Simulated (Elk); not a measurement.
**Optical spectrum of RbScS2, level by level**

Settings are changed, step by step, from a base run on RbScS2.

Method: DFT, LDA, all-electron APW+lo, Dirac cores, scalar-relativistic bands, independent-particle optical response without local fields, in Elk 11.2.3 (patched build).

### Step 1. The starting structure

It takes space group R-3m (No. 166, trigonal). Conventional cell: a = 3.830 Å, b = 3.830 Å, c = 22.656 Å, α = 90.00°, β = 90.00°, γ = 120.00°. Nearest to Rb lie 6 S at 3.25 Å. Nearest to Sc lie 6 S at 2.61 Å. S has 3 Sc at 2.61 Å and 3 Rb at 3.25 Å nearest. Farther neighbours and most contacts between anions are not listed.

Coordinates:

```cif
data_structure
_symmetry_space_group_name_H-M 'P 1'
_symmetry_Int_Tables_number 1
_cell_length_a 7.8691
_cell_length_b 7.8691
_cell_length_c 7.8691
_cell_angle_alpha 28.169
_cell_angle_beta 28.169
_cell_angle_gamma 28.169
_cell_volume 95.93
loop_
_atom_site_label
_atom_site_type_symbol
_atom_site_fract_x
_atom_site_fract_y
_atom_site_fract_z
_atom_site_occupancy
Rb1 Rb 0.00000 0.00000 0.00000 1
Sc2 Sc 0.50000 0.50000 0.50000 1
S3 S 0.77189 0.77189 0.77189 1
S4 S 0.22811 0.22811 0.22811 1
```

### Step 2. Ground state

First the ground state: is it a metal or has it a gap?

This step: DFT, LDA, all-electron APW+lo, Dirac cores, scalar-relativistic bands, ground state (Elk 11.2.3 (patched build)).

Contents of elk.in:

```
tasks
  0
  120

xctype
  3

nempty
  9

lorbcnd
  .true.

rgkmax
  7.0

swidth
  0.0018375

maxscl
  100

epsengy
  1e-05

sppath
  './'

avec
  3.618731042377 2.089275341441 14.271211693174
  -3.618731042377 2.089275341441 14.271211693174
  0.000000000000 -4.178550682883 14.271211693174

atoms
  3
  'Rb.in'
  1
  0.000000000000 0.000000000000 0.000000000000   0.000 0.000 0.000
  'Sc.in'
  1
  0.500000000000 0.500000000000 0.500000000000   0.000 0.000 0.000
  'S.in'
  2
  0.771890000000 0.771890000000 0.771890000000   0.000 0.000 0.000
  0.228110000000 0.228110000000 0.228110000000   0.000 0.000 0.000

ngridk
  8 8 8
```

The run is started by

```console
> OMP_NUM_THREADS=4 elk
```

Numbers of over 12 decimals in the logs are rounded to 6 here.

Log:

```text
┌─────────────────────────┐
│ Elk code version 11.2.3 │
└─────────────────────────┘

All units are atomic (Hartree, Bohr, etc.)

┌─────────────────────────────────────────────────┐
│ Ground-state run starting from atomic densities │
└─────────────────────────────────────────────────┘

Lattice vectors :
   3.618731042       2.089275341       14.27121169
  -3.618731042       2.089275341       14.27121169
   0.000000000      -4.178550683       14.27121169

Reciprocal lattice vectors :
  0.8681475956      0.5012252480      0.1467566418
[...]
interstitial                :    6.401603561
 muffin-tins (core leakage)
  species : 1 (Rb)
[...]
species : 2 (Sc)
[...]
species : 3 (S)
   atom 1                    :    14.55407808     (  0.6413336658E-04)
   atom 2                    :    14.55407808     (  0.6413336658E-04)
 total in muffin-tins        :    83.59839644
 total calculated charge     :    89.99879481
 total charge                :    90.00000000
 error                       :   0.1205186973E-02

┌──────────────────────────────┐
│ Self-consistent loop stopped │
└──────────────────────────────┘

Wrote STATE.OUT
[key lines of the parts left out:]
total energy                :     -4536.7197713150
```

Elapsed: 39 s, on 4 threads of Arm Neoverse V1, shared host; peak memory 0.2 GiB.

Numbers from this step:

* total energy: -4537 Ha
* Fermi energy: 4.692 eV
* DOS at the Fermi level: 1.93e-7 states/eV/cell
* gap on the k-mesh: 1.558 eV
* direct gap on the mesh: 2.344 eV

There is a gap, 1.56 eV on this mesh (points off the mesh can give less), so no carriers' term is needed.

### Step 3. Independent particles

With the density converged, the vertical transitions are summed over the zone.

This step: DFT, LDA, all-electron APW+lo, Dirac cores, scalar-relativistic bands, independent-particle optical response without local fields (Elk 11.2.3 (patched build)).

elk.in, as its differences from that of step 2:

```diff
@@ -1,4 +1,7 @@
 tasks
-  0
-  120
+  121
+
+optcomp
+  1 1
+  3 3
 
@@ -17,9 +20,7 @@
 swidth
-  0.0018375
+  0.0055124
 
-maxscl
-  100
-
-epsengy
-  1e-05
+wplot
+  400 100 0
+  0.0 0.58799
```

The run is started by

```console
> OMP_NUM_THREADS=4 elk
```

Log:

```text
┌─────────────────────────────────┐
│ Elk code version 11.2.3 started │
└─────────────────────────────────┘

┌────────────────────┐
│ Current task : 121 │
└────────────────────┘

Info(dielectric):
 dielectric tensor written to EPSILON_ij.OUT
 optical conductivity written to SIGMA_ij.OUT
 for components
  i = 1, j = 1
  i = 3, j = 3

┌──────────────────┐
│ Elk code stopped │
└──────────────────┘
```

Run time: 2.7 s. Hardware: 4 threads; peak memory 0.07 GiB; 10 s of CPU time.

This step gave:

* electronic dielectric constant ε∞, mean over x, y and z (by symmetry where fewer were run): 6.629

The Im ε has structure finer than the step of the table below, so its rows give means over 0.5 eV, whole bins alone (the curve runs from 0 to 16.0 eV). Peaks (eV: height): E ∥ x 2.68: 8.62, 4.96: 7.12, 7.32: 4.11; E ∥ z 3.00: 5.28, 4.84: 6.89, 7.36: 6.99.

Sum at mesh points, not converged in k; values under the direct gap are tails of Lorentzian lines. Im ε against photon energy; means over each step:

| photon energy (eV) | E ∥ x | E ∥ z |
| --- | --- | --- |
| 0.5 | 0.0617 | 0.0363 |
| 1.0 | 0.148 | 0.0836 |
| 1.5 | 0.323 | 0.168 |
| 2.0 | 1.05 | 0.433 |
| 2.5 | 6.09 | 2.13 |
| 3.0 | 6.96 | 4.38 |
| 3.5 | 5.01 | 3.50 |
| 4.0 | 5.28 | 4.22 |
| 4.5 | 6.66 | 5.87 |
| 5.0 | 6.81 | 6.41 |
| 5.5 | 6.18 | 5.36 |
| 6.0 | 5.52 | 4.81 |
| 6.5 | 3.20 | 4.58 |
| 7.0 | 3.29 | 5.12 |
| 7.5 | 3.91 | 6.30 |
| 8.0 | 2.99 | 4.84 |
| 8.5 | 2.83 | 3.58 |
| 9.0 | 2.79 | 2.94 |
| 9.5 | 2.72 | 2.65 |
| 10.0 | 2.55 | 2.59 |
| 10.5 | 1.99 | 2.26 |
| 11.0 | 2.05 | 2.07 |
| 11.5 | 1.86 | 1.91 |
| 12.0 | 1.79 | 1.58 |
| 12.5 | 1.62 | 1.41 |
| 13.0 | 1.45 | 1.21 |
| 13.5 | 1.46 | 1.08 |
| 14.0 | 1.50 | 1.04 |
| 14.5 | 1.79 | 1.05 |
| 15.0 | 1.48 | 0.765 |
| 15.5 | 1.18 | 0.753 |

### Step 4. RPA with local fields

The induced potential is part of this response.

This step: DFT, LDA, all-electron APW+lo, Dirac cores, scalar-relativistic bands, RPA, optical limit (Elk 11.2.3 (patched build)).

elk.in, as its differences from that of step 3:

```diff
@@ -1,3 +1,9 @@
 tasks
-  121
+  320
+
+fxctype
+  1
+
+gmaxrf
+  2.0
```

The run is started by

```console
> OMP_NUM_THREADS=4 elk
```

Log:

```text
┌─────────────────────────────────┐
│ Elk code version 11.2.3 started │
└─────────────────────────────────┘

┌────────────────────┐
│ Current task : 320 │
└────────────────────┘

Info(tddftlr):
 Dielectric tensor written to EPSILON_TDDFT_ij.OUT
 Inverse written to EPSINV_TDDFT_ij.OUT
 Macroscopic part written to EPSM_TDDFT_ij.OUT
 for components
  i = 1, j = 1
  i = 3, j = 3

 Faraday angle parameters Δδ and Δβ written to FARADAY.OUT
 MOKE Kerr angle written to KERR_TDDFT.OUT
 Magnetic linear dichroism (MLD) spectrum written to MLD.OUT

 Note that the q-vector is zero and therefore the head of the
 tensor is a 3 × 3 matrix and the wings are 3 × ngrf matrices

┌──────────────────┐
│ Elk code stopped │
└──────────────────┘
```

Wall time 10 min (4 threads); peak memory 0.37 GiB; 38 min of CPU time.

Read-outs, printed or worked out from the files:

```
electronic dielectric constant ε∞, mean over x, y and z (by symmetry where fewer were run) : 5.628
```

The runs together, line E ∥ x. The Im ε, E ∥ x by photon energy; read off at these points:

| photon energy (eV) | base run | RPA with local fields |
| --- | --- | --- |
| 0.00 | 0 | - |
| 0.50 | 0.0608 | 0.0514 |
| 1.00 | 0.145 | 0.122 |
| 1.50 | 0.310 | 0.258 |
| 2.00 | 0.893 | 0.722 |
| 2.50 | 6.36 | 4.98 |
| 2.68 | 8.62 | 7.10 |
| 3.00 | 7.11 | 6.22 |
| 3.50 | 4.93 | 4.50 |
| 4.00 | 5.30 | 4.80 |
| 4.50 | 6.63 | 5.72 |
| 5.00 | 7.09 | 6.35 |
| 5.50 | 6.31 | 5.94 |
| 6.00 | 5.84 | 5.73 |
| 6.50 | 3.07 | 2.93 |
| 7.00 | 3.29 | 2.99 |
| 7.32 | 4.11 | 3.76 |
| 7.50 | 4.01 | 3.68 |
| 8.00 | 2.92 | 2.66 |
| 8.50 | 2.87 | 2.42 |
| 9.00 | 2.82 | 2.17 |
| 9.50 | 2.69 | 1.88 |
| 10.00 | 2.62 | 2.04 |
| 10.50 | 1.94 | 1.53 |
| 11.00 | 2.06 | 1.49 |
| 11.50 | 1.84 | 1.54 |
| 12.00 | 1.79 | 1.47 |
| 12.50 | 1.59 | 1.44 |
| 13.00 | 1.44 | 1.30 |
| 13.50 | 1.48 | 1.35 |
| 14.00 | 1.43 | 1.16 |
| 14.50 | 1.83 | 1.35 |
| 15.00 | 1.47 | 1.31 |
| 15.50 | 1.16 | 0.926 |

ε∞ goes from 6.63 to 5.63, at 15 times the base run's time with the bands' step included (this step alone took 10 min, against 2.7 s).

### Step 5. Bootstrap kernel

A long-range kernel whose strength is iterated with ε.

This step: DFT, LDA, all-electron APW+lo, Dirac cores, scalar-relativistic bands, linear-response TDDFT with the bootstrap kernel, optical limit (Elk 11.2.3 (patched build)).

elk.in, as its differences from that of step 4:

```diff
@@ -4,3 +4,3 @@
 fxctype
-  1
+  210
```

The run is started by

```console
> OMP_NUM_THREADS=4 elk
```

Log:

```text
┌─────────────────────────────────┐
│ Elk code version 11.2.3 started │
└─────────────────────────────────┘

┌────────────────────┐
│ Current task : 320 │
└────────────────────┘
Info(tddftlr): done 10 bootstrap iterations
 head of matrix v⁻¹⸍² f_xc v⁻¹⸍² :   0.1318356430
  multiplied by -4π gives α :   -1.656695550

Info(tddftlr):
 Dielectric tensor written to EPSILON_TDDFT_ij.OUT
 Inverse written to EPSINV_TDDFT_ij.OUT
 Macroscopic part written to EPSM_TDDFT_ij.OUT
 for components
  i = 1, j = 1
  i = 3, j = 3

 Faraday angle parameters Δδ and Δβ written to FARADAY.OUT
 MOKE Kerr angle written to KERR_TDDFT.OUT
 Magnetic linear dichroism (MLD) spectrum written to MLD.OUT

 Note that the q-vector is zero and therefore the head of the
 tensor is a 3 × 3 matrix and the wings are 3 × ngrf matrices

┌──────────────────┐
│ Elk code stopped │
└──────────────────┘
```

Elapsed: 10 min, on 4 threads; peak memory 0.33 GiB; 38 min of CPU time.

Read-outs, printed or worked out from the files:

| Property | Result |
| --- | --- |
| electronic dielectric constant ε∞, mean over x, y and z (by symmetry where fewer were run) | 6.225 |

The runs together, line E ∥ x. Table of Im ε, E ∥ x by photon energy; read off at these points:

| photon energy (eV) | RPA with local fields | bootstrap kernel |
| --- | --- | --- |
| 0.50 | 0.0514 | 0.0667 |
| 1.00 | 0.122 | 0.160 |
| 1.50 | 0.258 | 0.351 |
| 2.00 | 0.722 | 1.06 |
| 2.50 | 4.98 | 7.97 |
| 2.64 | 6.95 | 9.93 |
| 2.68 | 7.10 | 9.73 |
| 3.00 | 6.22 | 7.18 |
| 3.50 | 4.50 | 5.22 |
| 4.00 | 4.80 | 5.65 |
| 4.50 | 5.72 | 6.58 |
| 5.00 | 6.35 | 6.75 |
| 5.50 | 5.94 | 6.06 |
| 6.00 | 5.73 | 5.35 |
| 6.50 | 2.93 | 2.72 |
| 7.00 | 2.99 | 3.00 |
| 7.32 | 3.76 | 3.65 |
| 7.50 | 3.68 | 3.51 |
| 8.00 | 2.66 | 2.49 |
| 8.50 | 2.42 | 2.31 |
| 9.00 | 2.17 | 2.08 |
| 9.50 | 1.88 | 1.83 |
| 10.00 | 2.04 | 1.97 |
| 10.50 | 1.53 | 1.48 |
| 11.00 | 1.49 | 1.47 |
| 11.50 | 1.54 | 1.51 |
| 12.00 | 1.47 | 1.45 |
| 12.50 | 1.44 | 1.41 |
| 13.00 | 1.30 | 1.29 |
| 13.50 | 1.35 | 1.34 |
| 14.00 | 1.16 | 1.15 |
| 14.50 | 1.35 | 1.36 |
| 15.00 | 1.31 | 1.28 |
| 15.50 | 0.926 | 0.916 |

Against “RPA with local fields”: ε∞ goes from 5.63 to 6.22, at about the same cost with the bands' step included (this step alone took 10 min, against 10 min).

The most distinct maxima of the Im ε, E ∥ x (RPA with local fields) lie at 2.68, 5.00 and 7.32 eV, the highest at 2.68 eV. 

### Step 6. Ground state with PBE

The potential changes, so the ground state is converged anew from the last density.

This step: DFT, PBE, all-electron APW+lo, Dirac cores, scalar-relativistic bands, ground state (Elk 11.2.3 (patched build)).

elk.in, as its differences from that of step 5:

```diff
@@ -1,16 +1,7 @@
 tasks
-  320
-
-fxctype
-  210
-
-gmaxrf
-  2.0
-
-optcomp
-  1 1
-  3 3
+  1
+  120
 
 xctype
-  3
+  20
 
@@ -26,7 +17,9 @@
 swidth
-  0.0055124
+  0.0018375
 
-wplot
-  400 100 0
-  0.0 0.58799
+maxscl
+  100
+
+epsengy
+  1e-05
```

The run is started by

```console
> OMP_NUM_THREADS=4 elk
```

Log:

```text
 :   0.5124578533E-05
 (states/Hartree/unit cell)

Estimated indirect band gap :   0.5733900416E-01
 from k-point 1 to k-point 21
Estimated direct band gap   :   0.8626861965E-01
 at k-point 1

Charges :
 core                        :    58.00000000
 valence                     :    32.00000000
 interstitial                :    6.400826825
 muffin-tins (core leakage)
  species : 1 (Rb)
   atom 1                    :    35.42576686     (  0.9291403688E-04)
  species : 2 (Sc)
[...]
interstitial                :    6.345082355
 muffin-tins (core leakage)
  species : 1 (Rb)
[...]
species : 2 (Sc)
[...]
species : 3 (S)
   atom 1                    :    14.58767558     (  0.7072831344E-04)
   atom 2                    :    14.58767558     (  0.7072831344E-04)
 total in muffin-tins        :    83.65491764
 total calculated charge     :    89.99873693
 total charge                :    90.00000000
 error                       :   0.1263071014E-02

┌──────────────────────────────┐
│ Self-consistent loop stopped │
└──────────────────────────────┘

Wrote STATE.OUT
[key lines of the parts left out:]
total energy                :     -4544.3546592637
```

Wall time 43 s (4 threads); peak memory 0.22 GiB.

Numbers from this step:

```
total energy           : -4544 Ha
Fermi energy           : 5.006 eV
DOS at the Fermi level : 3.26e-8 states/eV/cell
gap on the k-mesh      : 1.741 eV
direct gap on the mesh : 2.498 eV
```

With PBE the gap on the mesh is 1.74 eV, against 1.56 eV in the first ground state.

### Step 7. Functional PBE

The cell stays as it is, so only the potential changes with the functional.

This step: DFT, PBE, all-electron APW+lo, Dirac cores, scalar-relativistic bands, independent-particle optical response without local fields (Elk 11.2.3 (patched build)).

elk.in, as its differences from that of step 6:

```diff
@@ -1,4 +1,7 @@
 tasks
-  1
-  120
+  121
+
+optcomp
+  1 1
+  3 3
 
@@ -17,9 +20,7 @@
 swidth
-  0.0018375
+  0.0055124
 
-maxscl
-  100
-
-epsengy
-  1e-05
+wplot
+  400 100 0
+  0.0 0.58799
```

The run is started by

```console
> OMP_NUM_THREADS=4 elk
```

Log:

```text
┌─────────────────────────────────┐
│ Elk code version 11.2.3 started │
└─────────────────────────────────┘

Info(readinput): the functional depends on the density's gradient
 muffin-tin radial points multiplied by    2.00000
 (not where nrmtscf is given)

┌────────────────────┐
│ Current task : 121 │
└────────────────────┘

Info(dielectric):
 dielectric tensor written to EPSILON_ij.OUT
 optical conductivity written to SIGMA_ij.OUT
 for components
  i = 1, j = 1
  i = 3, j = 3

┌──────────────────┐
│ Elk code stopped │
└──────────────────┘
```

The job ended after 2.8 s (4 threads; peak memory 0.07 GiB).

Read-outs, printed or worked out from the files:

* electronic dielectric constant ε∞, mean over x, y and z (by symmetry where fewer were run): 6.187

The runs together, line E ∥ x. Im ε, E ∥ x against photon energy; read off at these points:

| photon energy (eV) | base run | functional PBE |
| --- | --- | --- |
| 0.00 | 0 | 0 |
| 0.50 | 0.0608 | 0.0492 |
| 1.00 | 0.145 | 0.114 |
| 1.50 | 0.310 | 0.232 |
| 2.00 | 0.893 | 0.564 |
| 2.50 | 6.36 | 3.36 |
| 2.68 | 8.62 | 6.33 |
| 2.84 | 8.14 | 7.95 |
| 3.00 | 7.11 | 7.62 |
| 3.50 | 4.93 | 4.99 |
| 4.00 | 5.30 | 4.59 |
| 4.50 | 6.63 | 6.59 |
| 4.76 | 6.91 | 7.21 |
| 5.00 | 7.09 | 6.75 |
| 5.50 | 6.31 | 5.87 |
| 6.00 | 5.84 | 5.33 |
| 6.50 | 3.07 | 3.11 |
| 7.00 | 3.29 | 2.67 |
| 7.32 | 4.11 | 3.70 |
| 7.50 | 4.01 | 3.97 |
| 8.00 | 2.92 | 3.23 |
| 8.50 | 2.87 | 2.65 |
| 9.00 | 2.82 | 2.80 |
| 9.50 | 2.69 | 2.73 |
| 10.00 | 2.62 | 2.76 |
| 10.50 | 1.94 | 2.05 |
| 11.00 | 2.06 | 1.98 |
| 11.50 | 1.84 | 1.96 |
| 12.00 | 1.79 | 1.70 |
| 12.50 | 1.59 | 1.67 |
| 13.00 | 1.44 | 1.49 |
| 13.50 | 1.48 | 1.37 |
| 14.00 | 1.43 | 1.27 |
| 14.50 | 1.83 | 1.59 |
| 15.00 | 1.47 | 1.70 |
| 15.50 | 1.16 | 1.25 |

ε∞ goes from 6.63 to 6.19, at about the same cost with the bands' step included (this step alone took 2.8 s, against 2.7 s).

### Step 8. Ground state with TB-mBJ

This step: DFT, mBJ, all-electron APW+lo, Dirac cores, scalar-relativistic bands, ground state (Elk 11.2.3 (patched build)).

elk.in, as its differences from that of step 7:

```diff
@@ -1,10 +1,10 @@
 tasks
-  121
-
-optcomp
-  1 1
-  3 3
+  1
+  120
 
 xctype
-  20
+  100 208 12
+
+metagga
+  .true.
 
@@ -20,7 +20,9 @@
 swidth
-  0.0055124
+  0.0018375
 
-wplot
-  400 100 0
-  0.0 0.58799
+maxscl
+  100
+
+epsengy
+  1e-05
```

The run is started by

```console
> OMP_NUM_THREADS=4 elk
```

Log:

```text
nt 21
Estimated direct band gap   :   0.9201866772E-01
 at k-point 1

Charges :
 core                        :    58.00000000
 valence                     :    32.00000000
 interstitial                :    6.343209088
 muffin-tins (core leakage)
  species : 1 (Rb)
   atom 1                    :    35.44024279     (  0.9335066761E-04)
  species : 2 (Sc)
   atom 1                    :    19.03883592     ( -0.2089343809E-07)
  species : 3 (S)
   atom 1                    :    14.58885610     (  0.7112396647E-04)
[...]
muffin-tins (core leakage)
  species : 1 (Rb)
[...]
species : 2 (Sc)
[...]
species : 3 (S)
   atom 1                    :    14.69833322     (  0.6586768741E-04)
   atom 2                    :    14.69833322     (  0.6586768741E-04)
 total in muffin-tins        :    83.88023596
 total calculated charge     :    89.99834695
 total charge                :    90.00000000
 error                       :   0.1653045574E-02

Tran-Blaha '09 constant c :    1.285224189

┌──────────────────────────────┐
│ Self-consistent loop stopped │
└──────────────────────────────┘

Wrote STATE.OUT
[key lines of the parts left out:]
total energy                :     -4352.5173463167
```

Run time: 2.6 min. Hardware: 4 threads; peak memory 0.44 GiB.

This step gave:

```
Fermi energy           : 5.194 eV
DOS at the Fermi level : 2.00e-9 states/eV/cell
gap on the k-mesh      : 2.568 eV
direct gap on the mesh : 3.101 eV
```

With TB-mBJ the gap on the mesh is 2.57 eV, against 1.56 eV in the first ground state.

[end of part 1 of 2]

[Machine, clock and banner lines and Python warnings are left out of the logs.]

[Logs are printed without paths, hosts, clocks, repeated set-up lines and the standing remarks that a program may print on its own settings, such as how far it seeks lower states.]

[Hosts, paths, dates, database ids (printed as entryN), source tags and the programs' standing remarks are cut or masked in the printed files.]
